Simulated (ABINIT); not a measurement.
**Zero-point renormalisation of the gap of BAs by perturbation theory**

Aim: the zero-point and thermal shift of the gap of BAs in non-adiabatic Allen–Heine–Cardona theory.

Calculated with ABINIT 10.8.3; DFT LDA, scalar-relativistic, plane waves, PseudoDojo norm-conserving pseudopotentials.

### 1. The structure

The structure is cubic, space group F-43m (No. 216). The conventional cell has a = 4.777 Å, b = 4.777 Å, c = 4.777 Å, α = 90.00°, β = 90.00°, γ = 90.00°. B has 4 As at 2.07 Å nearest. Nearest to As lie 4 B at 2.07 Å. Farther neighbours are not listed.

### 2. Ground state

The ground state, with its potential written out for the Sternheimer part of the self-energy.

Contents of gs.abi:

```
# ground state
tolvrs 1.0d-16
prtden 1
prtwf 1

# basis, mesh and filling
ecut 40.0
ngkpt 8 8 8
nshiftk 1
shiftk 0.0 0.0 0.0
istwfk *1
occopt 1
nband 9
nstep 100
diemac 9.0
prtebands 0
prtgsr 0

# cell and atoms
acell 3*1.0 Angstrom
rprim 
    -2.3885 0.0 2.3885
    0.0 2.3885 2.3885
    -2.3885 2.3885 0.0
ntypat 2
znucl 5 33
natom 2
typat 1 2
xred 
    0.0 0.0 0.0
    0.25 0.25 0.25
pp_dirpath "./pseudo"
pseudos "B.upf, As.upf"

prtpot 1
```

Started as:

```
$ OMP_NUM_THREADS=1 mpirun -n 4 abinit gs.abi > gs.log
```

Numbers of over 12 decimals in the logs are rounded to 6 here.

The log of the run:

```text
- input  file    -> gs.abi
- output file    -> gs.abo
- root for input  files -> gsi
- root for output files -> gso

 Symmetries : space group F-4 3 m (#216); Bravais cF (face-center cubic)
================================================================================
 Values of the parameters that define the memory need of the present run
     intxc =       0    ionmov =       0      iscf =       7    lmnmax =       6
     lnmax =       6     mgfft =      40  mpssoang =       3    mqgrid =    3001
[...]
0.04688    0.09375    0.04688    0.02344    0.01172
           xangst      0.0000000000E+00  0.0000000000E+00  0.0000000000E+00
[...]
xcart      0.0000000000E+00  0.0000000000E+00  0.0000000000E+00
                      -2.2568054259E+00  2.2568054259E+00  2.2568054259E+00
             xred      0.0000000000E+00  0.0000000000E+00  0.0000000000E+00
                       2.5000000000E-01  2.5000000000E-01  2.5000000000E-01
            znucl        5.00000   33.00000

================================================================================
[key lines of the parts left out:]
pressure_GPa:  -4.1739E+00
```

Run time: 12 s. Hardware: 4 MPI ranks of Arm Neoverse V1, shared host; peak memory 0.08 GiB.

Numbers from this step:

- free energy: -2964.2706 eV
- volume per atom: 13.63 Å³
- pressure: -4.174 GPa

At -4.2 GPa the cell is away from the equilibrium volume of this level: left free, it would shrink.

### 3. Phonons and first-order potentials

Phonons and first-order potentials on the 4×4×4 mesh, with the field response for the long-range dipole terms.

Contents of dfpt.abi:

```
ndtset 9

# common to the responses
getwfk_filepath "gso_WFK"
nqpt 1
kptopt 3
rfphon 1
rfatpol 1 2
rfdir 1 1 1
tolvrs 1.0d-08
prtpot 1
prtwf 0
prepgkk 0

# d/dk
qpt1 0.0 0.0 0.0
kptopt1 2
rfphon1 0
rfelfd1 2
iscf1 -3
tolvrs1 0.0
tolwfr1 1.0d-18
prtwf1 1
prtpot1 0

# zone centre: displacements and field
qpt2 0.0 0.0 0.0
kptopt2 2
rfelfd2 3
getddk2 1

# the other wavevectors
qpt3 0.25 0.0 0.0
qpt4 0.5 0.0 0.0
qpt5 0.25 0.25 0.0
qpt6 0.5 0.25 0.0
qpt7 -0.25 0.25 0.0
qpt8 0.5 0.5 0.0
qpt9 -0.25 0.5 0.25
getwfq_filepath3 "gso_WFK"
getwfq_filepath4 "gso_WFK"
getwfq_filepath5 "gso_WFK"
getwfq_filepath6 "gso_WFK"
getwfq_filepath7 "gso_WFK"
getwfq_filepath8 "gso_WFK"
getwfq_filepath9 "gso_WFK"

# basis, mesh and filling
ecut 40.0
ngkpt 8 8 8
nshiftk 1
shiftk 0.0 0.0 0.0
istwfk *1
occopt 1
nband 9
nstep 100
diemac 9.0
prtebands 0
prtgsr 0

# cell and atoms
acell 3*1.0 Angstrom
rprim 
    -2.3885 0.0 2.3885
    0.0 2.3885 2.3885
    -2.3885 2.3885 0.0
ntypat 2
znucl 5 33
natom 2
typat 1 2
xred 
    0.0 0.0 0.0
    0.25 0.25 0.25
pp_dirpath "./pseudo"
pseudos "B.upf, As.upf"
```

Started as:

```
$ OMP_NUM_THREADS=1 mpirun -n 4 abinit dfpt.abi > dfpt.log
```

The log of the run:

```text
- input  file    -> dfpt.abi
- output file    -> dfpt.abo
- root for input  files -> dfpti
- root for output files -> dfpto

 DATASET    1 : space group F-4 3 m (#216); Bravais cF (face-center cubic)
================================================================================
 Values of the parameters that define the memory need for DATASET  1 (RF).
     intxc =       0      iscf =      -3    lmnmax =       6     lnmax =       6
     mgfft =      40  mpssoang =       3    mqgrid =    3001     natom =       2
[...]
[...]
                       outvars : Printing only first  50 k-points.
           xangst      0.0000000000E+00  0.0000000000E+00  0.0000000000E+00
[...]
xcart      0.0000000000E+00  0.0000000000E+00  0.0000000000E+00
                      -2.2568054259E+00  2.2568054259E+00  2.2568054259E+00
             xred      0.0000000000E+00  0.0000000000E+00  0.0000000000E+00
                       2.5000000000E-01  2.5000000000E-01  2.5000000000E-01
            znucl        5.00000   33.00000

================================================================================
```

Wall time 49 min (4 MPI ranks); peak memory 0.22 GiB; 3.3 h of CPU time.

ε∞:

```
10.14  0.00  0.00
 0.00 10.14  0.00
 0.00  0.00 10.14
```

The ε∞ is isotropic, 10.14.

### 4. Bands for the sum, k-mesh 4×4×4

The sum over wavevectors needs wavefunctions at k + q, with a few empty bands.

Contents of nscf4_19.abi:

```
# bands on the mesh of the sum
iscf -2
getden_filepath "gso_DEN"
tolwfr 1.0d-16
nbdbuf 4
prtwf 1

# basis, mesh and filling
ecut 40.0
ngkpt 4 4 4
nshiftk 1
shiftk 0.0 0.0 0.0
istwfk *1
occopt 1
nband 23
nstep 100
diemac 9.0
prtebands 0
prtgsr 0

# cell and atoms
acell 3*1.0 Angstrom
rprim 
    -2.3885 0.0 2.3885
    0.0 2.3885 2.3885
    -2.3885 2.3885 0.0
ntypat 2
znucl 5 33
natom 2
typat 1 2
xred 
    0.0 0.0 0.0
    0.25 0.25 0.25
pp_dirpath "./pseudo"
pseudos "B.upf, As.upf"
```

Started as:

```
$ OMP_NUM_THREADS=1 mpirun -n 4 abinit nscf4_19.abi > nscf4_19.log
```

The log of the run:

```text
- input  file    -> nscf4_19.abi
- output file    -> nscf4_19.abo
- root for input  files -> nscf4_19i
- root for output files -> nscf4_19o

 Symmetries : space group F-4 3 m (#216); Bravais cF (face-center cubic)
================================================================================
 Values of the parameters that define the memory need of the present run
     intxc =       0    ionmov =       0      iscf =      -2    lmnmax =       6
     lnmax =       6     mgfft =      40  mpssoang =       3    mqgrid =    3001
[...]
typat      1  2
              wtk        0.01563    0.12500    0.06250    0.09375    0.37500    0.18750
                         0.04688    0.09375
           xangst      0.0000000000E+00  0.0000000000E+00  0.0000000000E+00
[...]
xcart      0.0000000000E+00  0.0000000000E+00  0.0000000000E+00
                      -2.2568054259E+00  2.2568054259E+00  2.2568054259E+00
             xred      0.0000000000E+00  0.0000000000E+00  0.0000000000E+00
                       2.5000000000E-01  2.5000000000E-01  2.5000000000E-01
            znucl        5.00000   33.00000

================================================================================
```

The job ended after 5.1 s (4 MPI ranks; peak memory 0.07 GiB; 20 s of CPU time).

Numbers from this step:

```yaml
gap_on_the_mesh_of_this_run: 1.349 eV
```

### 5. Self-energy, k-mesh 4×4×4, fine mesh 4×4×4

The Fan–Migdal and Debye–Waller terms at the band edges. High empty bands enter by the Sternheimer equation, and the divergence of polar coupling at the zone centre is integrated analytically.

Contents of eph_q4.abi:

```
# electron-phonon self-energy
optdriver 7
eph_task 4
getddb_filepath "merged_DDB"
getdvdb_filepath "merged_DVDB"
getwfk_filepath "nscf4_19o_WFK"
getpot_filepath "gso_POT"
ddb_ngqpt 4 4 4
eph_ngqpt_fine 4 4 4
eph_stern 1
eph_intmeth 1
zcut 0.01 eV
tmesh 0.0 100.0 9
gw_qprange 0
symsigma 1
eph_frohl_ntheta 12
nfreqsp 241
freqspmax 2.4 eV
prtphdos 0
mixprec 1
boxcutmin 1.1
tolwfr 1.0d-14

# basis, mesh and filling
ecut 40.0
ngkpt 4 4 4
nshiftk 1
shiftk 0.0 0.0 0.0
istwfk *1
occopt 1
nband 19
nstep 100
diemac 9.0
prtebands 0
prtgsr 0

# cell and atoms
acell 3*1.0 Angstrom
rprim 
    -2.3885 0.0 2.3885
    0.0 2.3885 2.3885
    -2.3885 2.3885 0.0
ntypat 2
znucl 5 33
natom 2
typat 1 2
xred 
    0.0 0.0 0.0
    0.25 0.25 0.25
pp_dirpath "./pseudo"
pseudos "B.upf, As.upf"
```

Contents of mrgddb.in:

```
merged_DDB
merged
8
dfpto_DS2_DDB
dfpto_DS3_DDB
dfpto_DS4_DDB
dfpto_DS5_DDB
dfpto_DS6_DDB
dfpto_DS7_DDB
dfpto_DS8_DDB
dfpto_DS9_DDB
```

Contents of mrgdv.in:

```
merged_DVDB
merged
28
dfpto_DS2_POT1
dfpto_DS2_POT4
dfpto_DS3_POT1
dfpto_DS3_POT2
dfpto_DS3_POT4
dfpto_DS3_POT5
dfpto_DS4_POT1
dfpto_DS4_POT2
dfpto_DS4_POT4
dfpto_DS4_POT5
dfpto_DS5_POT1
dfpto_DS5_POT4
dfpto_DS6_POT1
dfpto_DS6_POT2
dfpto_DS6_POT3
dfpto_DS6_POT4
dfpto_DS6_POT5
dfpto_DS6_POT6
dfpto_DS7_POT1
dfpto_DS7_POT3
dfpto_DS7_POT4
dfpto_DS7_POT6
dfpto_DS8_POT1
dfpto_DS8_POT4
dfpto_DS9_POT1
dfpto_DS9_POT2
dfpto_DS9_POT4
dfpto_DS9_POT5
```

Started as:

```
$ OMP_NUM_THREADS=1 mpirun -n 4 abinit eph_q4.abi > eph_q4.log
```

The log of the run:

```text
- input  file    -> eph_q4.abi
- output file    -> eph_q4.abo
- root for input  files -> eph_q4i
- root for output files -> eph_q4o

 Symmetries : space group F-4 3 m (#216); Bravais cF (face-center cubic)
================================================================================
 Values of the parameters that define the memory need of the present run
     intxc =       0    ionmov =       0      iscf =       7    lmnmax =       6
     lnmax =       6     mgfft =      20  mpssoang =       3    mqgrid =    3001
[...]
tolwfr      1.00000000E-14
            tmesh      0.00000000E+00  1.00000000E+02  9.00000000E+00
            typat      1  2
           xangst      0.0000000000E+00  0.0000000000E+00  0.0000000000E+00
[...]
xcart      0.0000000000E+00  0.0000000000E+00  0.0000000000E+00
                      -2.2568054259E+00  2.2568054259E+00  2.2568054259E+00
             xred      0.0000000000E+00  0.0000000000E+00  0.0000000000E+00
                       2.5000000000E-01  2.5000000000E-01  2.5000000000E-01
             zcut      3.67493222E-04 Hartree
            znucl        5.00000   33.00000

================================================================================
```

Run time: 5 s. Hardware: 4 MPI ranks; peak memory 0.08 GiB.

Bands 1 to 9 are filled; E_QP and Z are left blank where the level sits near a pole and the linearised equation fails. Self energy, by row:

```
T (K)   k1   k2  k3  band  E_KS (eV)  E_QP (eV)  E_QP - E_KS (eV)  Re Sigma(E_KS) (eV)  Im Sigma(E_KS) (eV)      Z  Fan-Migdal (eV)  Debye-Waller (eV)
    0    0    0   0     7      6.438      6.464             0.026                0.041                    0  0.632           -0.965              1.006
    0    0    0   0     8      6.438      6.464             0.026                0.041                    0  0.632           -0.965              1.006
    0    0    0   0     9      6.438      6.464             0.026                0.041                    0  0.632           -0.965              1.006
    0    0    0   0    10      9.702      9.693            -0.009               -0.016               -0.004  0.578           -0.742              0.727
    0    0    0   0    11      9.702      9.693            -0.009               -0.016               -0.004  0.578           -0.742              0.727
    0    0    0   0    12      9.702      9.693            -0.009               -0.016               -0.004  0.578           -0.742              0.727
  300    0    0   0     7      6.438      6.466             0.028                0.047               -0.001  0.609           -1.685              1.732
  300    0    0   0     8      6.438      6.466             0.028                0.047               -0.001  0.609           -1.685              1.732
  300    0    0   0     9      6.438      6.466             0.028                0.047               -0.001  0.609           -1.685              1.732
  300    0    0   0    10      9.702      9.692             -0.01               -0.019               -0.005  0.544           -1.372              1.354
  300    0    0   0    11      9.702      9.692             -0.01               -0.019               -0.005  0.544           -1.372              1.354
  300    0    0   0    12      9.702      9.692             -0.01               -0.019               -0.005  0.544           -1.372              1.354
  600    0    0   0     7      6.438      6.474             0.036                0.068               -0.001  0.527           -2.922               2.99
  600    0    0   0     8      6.438      6.474             0.036                0.068               -0.001  0.527           -2.922               2.99
  600    0    0   0     9      6.438      6.474             0.036                0.068               -0.001  0.527           -2.922               2.99
  600    0    0   0    10      9.702          -                 -               -0.036               -0.007      -           -2.435              2.398
  600    0    0   0    11      9.702          -                 -               -0.036               -0.007      -           -2.435              2.398
  600    0    0   0    12      9.702          -                 -               -0.036               -0.007      -           -2.435              2.398
    0  0.5  0.5   0     8       2.37          -                 -                0.062               -0.011      -           -0.429              0.491
    0  0.5  0.5   0     9       2.37          -                 -                0.062               -0.011      -           -0.429              0.491
    0  0.5  0.5   0    10      7.787      7.714            -0.073               -0.107               -0.005  0.679           -0.822              0.715
  300  0.5  0.5   0     8       2.37          -                 -                0.075               -0.017      -           -0.676              0.751
  300  0.5  0.5   0     9       2.37          -                 -                0.075               -0.017      -           -0.676              0.751
  300  0.5  0.5   0    10      7.787      7.706             -0.08               -0.125               -0.006  0.643           -1.581              1.456
  600  0.5  0.5   0     8       2.37          -                 -                0.096               -0.028      -           -1.146              1.241
  600  0.5  0.5   0     9       2.37          -                 -                0.096               -0.028      -           -1.146              1.241
  600  0.5  0.5   0    10      7.787      7.694            -0.093               -0.176                -0.01  0.526           -2.824              2.648
```

Non-adiabatic Allen-Heine-Cardona theory, fixed cell. Shift of the fundamental gap, on the mass shell against temperature:

```
temperature (K)  shift of the fundamental gap, on the mass shell (meV)
              0                                                   -148
            100                                                   -149
            200                                                   -157
            300                                                   -172
            400                                                   -193
            500                                                   -217
            600                                                   -244
            700                                                   -272
            800                                                   -301
```

### 6. The electron–phonon self-energy, k-mesh 8×8×8, fine mesh 8×8×8

A denser mesh for the sum, with the potentials interpolated from the coarse one.

eph_q8.abi, as its differences from eph_q4.abi of step 5:

```diff
@@ -5,6 +5,6 @@
 getdvdb_filepath "merged_DVDB"
-getwfk_filepath "nscf4_19o_WFK"
+getwfk_filepath "nscf8_19o_WFK"
 getpot_filepath "gso_POT"
 ddb_ngqpt 4 4 4
-eph_ngqpt_fine 4 4 4
+eph_ngqpt_fine 8 8 8
 eph_stern 1
@@ -25,3 +25,3 @@
 ecut 40.0
-ngkpt 4 4 4
+ngkpt 8 8 8
 nshiftk 1
```

Started as:

```
$ OMP_NUM_THREADS=1 mpirun -n 4 abinit eph_q8.abi > eph_q8.log
```

The log of the run:

```text
- input  file    -> eph_q8.abi
- output file    -> eph_q8.abo
- root for input  files -> eph_q8i
- root for output files -> eph_q8o

 Symmetries : space group F-4 3 m (#216); Bravais cF (face-center cubic)
================================================================================
 Values of the parameters that define the memory need of the present run
     intxc =       0    ionmov =       0      iscf =       7    lmnmax =       6
     lnmax =       6     mgfft =      20  mpssoang =       3    mqgrid =    3001
[...]
tolwfr      1.00000000E-14
            tmesh      0.00000000E+00  1.00000000E+02  9.00000000E+00
            typat      1  2
           xangst      0.0000000000E+00  0.0000000000E+00  0.0000000000E+00
[...]
xcart      0.0000000000E+00  0.0000000000E+00  0.0000000000E+00
                      -2.2568054259E+00  2.2568054259E+00  2.2568054259E+00
             xred      0.0000000000E+00  0.0000000000E+00  0.0000000000E+00
                       2.5000000000E-01  2.5000000000E-01  2.5000000000E-01
             zcut      3.67493222E-04 Hartree
            znucl        5.00000   33.00000

================================================================================
```

The job ended after 14 s (4 MPI ranks; peak memory 0.1 GiB).

Bands 1 to 9 are filled; E_QP and Z are left blank where the level sits near a pole and the linearised equation fails. Self energy, by row:

```csv
T (K),k1,k2,k3,band,E_KS (eV),E_QP (eV),E_QP - E_KS (eV),Re Sigma(E_KS) (eV),Im Sigma(E_KS) (eV),Z,Fan-Migdal (eV),Debye-Waller (eV)
0,0,0,0,7,6.438,6.476,0.038,0.043,0,0.898,-0.982,1.025
0,0,0,0,8,6.438,6.476,0.038,0.043,0,0.898,-0.982,1.025
0,0,0,0,9,6.438,6.476,0.038,0.043,0,0.898,-0.982,1.025
0,0,0,0,10,9.702,-,-,-0.111,-0.209,-,-0.853,0.742
0,0,0,0,11,9.702,-,-,-0.111,-0.209,-,-0.853,0.742
0,0,0,0,12,9.702,-,-,-0.111,-0.209,-,-0.853,0.742
300,0,0,0,7,6.438,6.484,0.046,0.052,-0.001,0.879,-1.792,1.845
300,0,0,0,8,6.438,6.484,0.046,0.052,-0.001,0.879,-1.792,1.845
300,0,0,0,9,6.438,6.484,0.046,0.052,-0.001,0.879,-1.792,1.845
300,0,0,0,10,9.702,-,-,-0.112,-0.229,-,-1.56,1.448
300,0,0,0,11,9.702,-,-,-0.112,-0.229,-,-1.56,1.448
300,0,0,0,12,9.702,-,-,-0.112,-0.229,-,-1.56,1.448
600,0,0,0,7,6.438,6.503,0.065,0.079,-0.001,0.829,-3.135,3.214
600,0,0,0,8,6.438,6.503,0.065,0.079,-0.001,0.829,-3.135,3.214
600,0,0,0,9,6.438,6.503,0.065,0.079,-0.001,0.829,-3.135,3.214
600,0,0,0,10,9.702,-,-,-0.156,-0.299,-,-2.741,2.585
600,0,0,0,11,9.702,-,-,-0.156,-0.299,-,-2.741,2.585
600,0,0,0,12,9.702,-,-,-0.156,-0.299,-,-2.741,2.585
0,0.375,0.375,0,8,2.721,-,-,0.018,-0.077,-,-0.515,0.533
0,0.375,0.375,0,9,2.721,-,-,0.018,-0.077,-,-0.515,0.533
0,0.375,0.375,0,10,7.593,7.545,-0.048,-0.053,-0.001,0.901,-0.787,0.734
300,0.375,0.375,0,8,2.721,-,-,0.026,-0.096,-,-0.845,0.871
300,0.375,0.375,0,9,2.721,-,-,0.026,-0.096,-,-0.845,0.871
300,0.375,0.375,0,10,7.593,7.535,-0.057,-0.066,-0.002,0.87,-1.683,1.617
600,0.375,0.375,0,8,2.721,-,-,0.037,-0.135,-,-1.431,1.468
600,0.375,0.375,0,9,2.721,-,-,0.037,-0.135,-,-1.431,1.468
600,0.375,0.375,0,10,7.593,7.513,-0.079,-0.099,-0.003,0.804,-3.08,2.982
```

Non-adiabatic Allen-Heine-Cardona theory, fixed cell. Shift of the fundamental gap, on the mass shell against temperature:

```csv
temperature (K),"shift of the fundamental gap, on the mass shell (meV)"
0,-96
100,-97
200,-106
300,-118
400,-136
500,-156
600,-178
700,-200
800,-224
```

On the mass shell the zero-point shift moves by +52 meV from the mesh before. The band edge has moved to another point of the mesh, so part of the change comes from another state.

(Part 1 of 4 ends here.)

[Launcher and loader lines and one remark on files are left out of these logs.]

[Logs are printed without paths, hosts, clocks, repeated set-up lines and the standing remarks that a program may print on its own settings, such as how far it seeks lower states.]

[Hosts, paths, dates, database ids (printed as entryN), source tags and the programs' standing remarks are cut or masked in the printed files.]
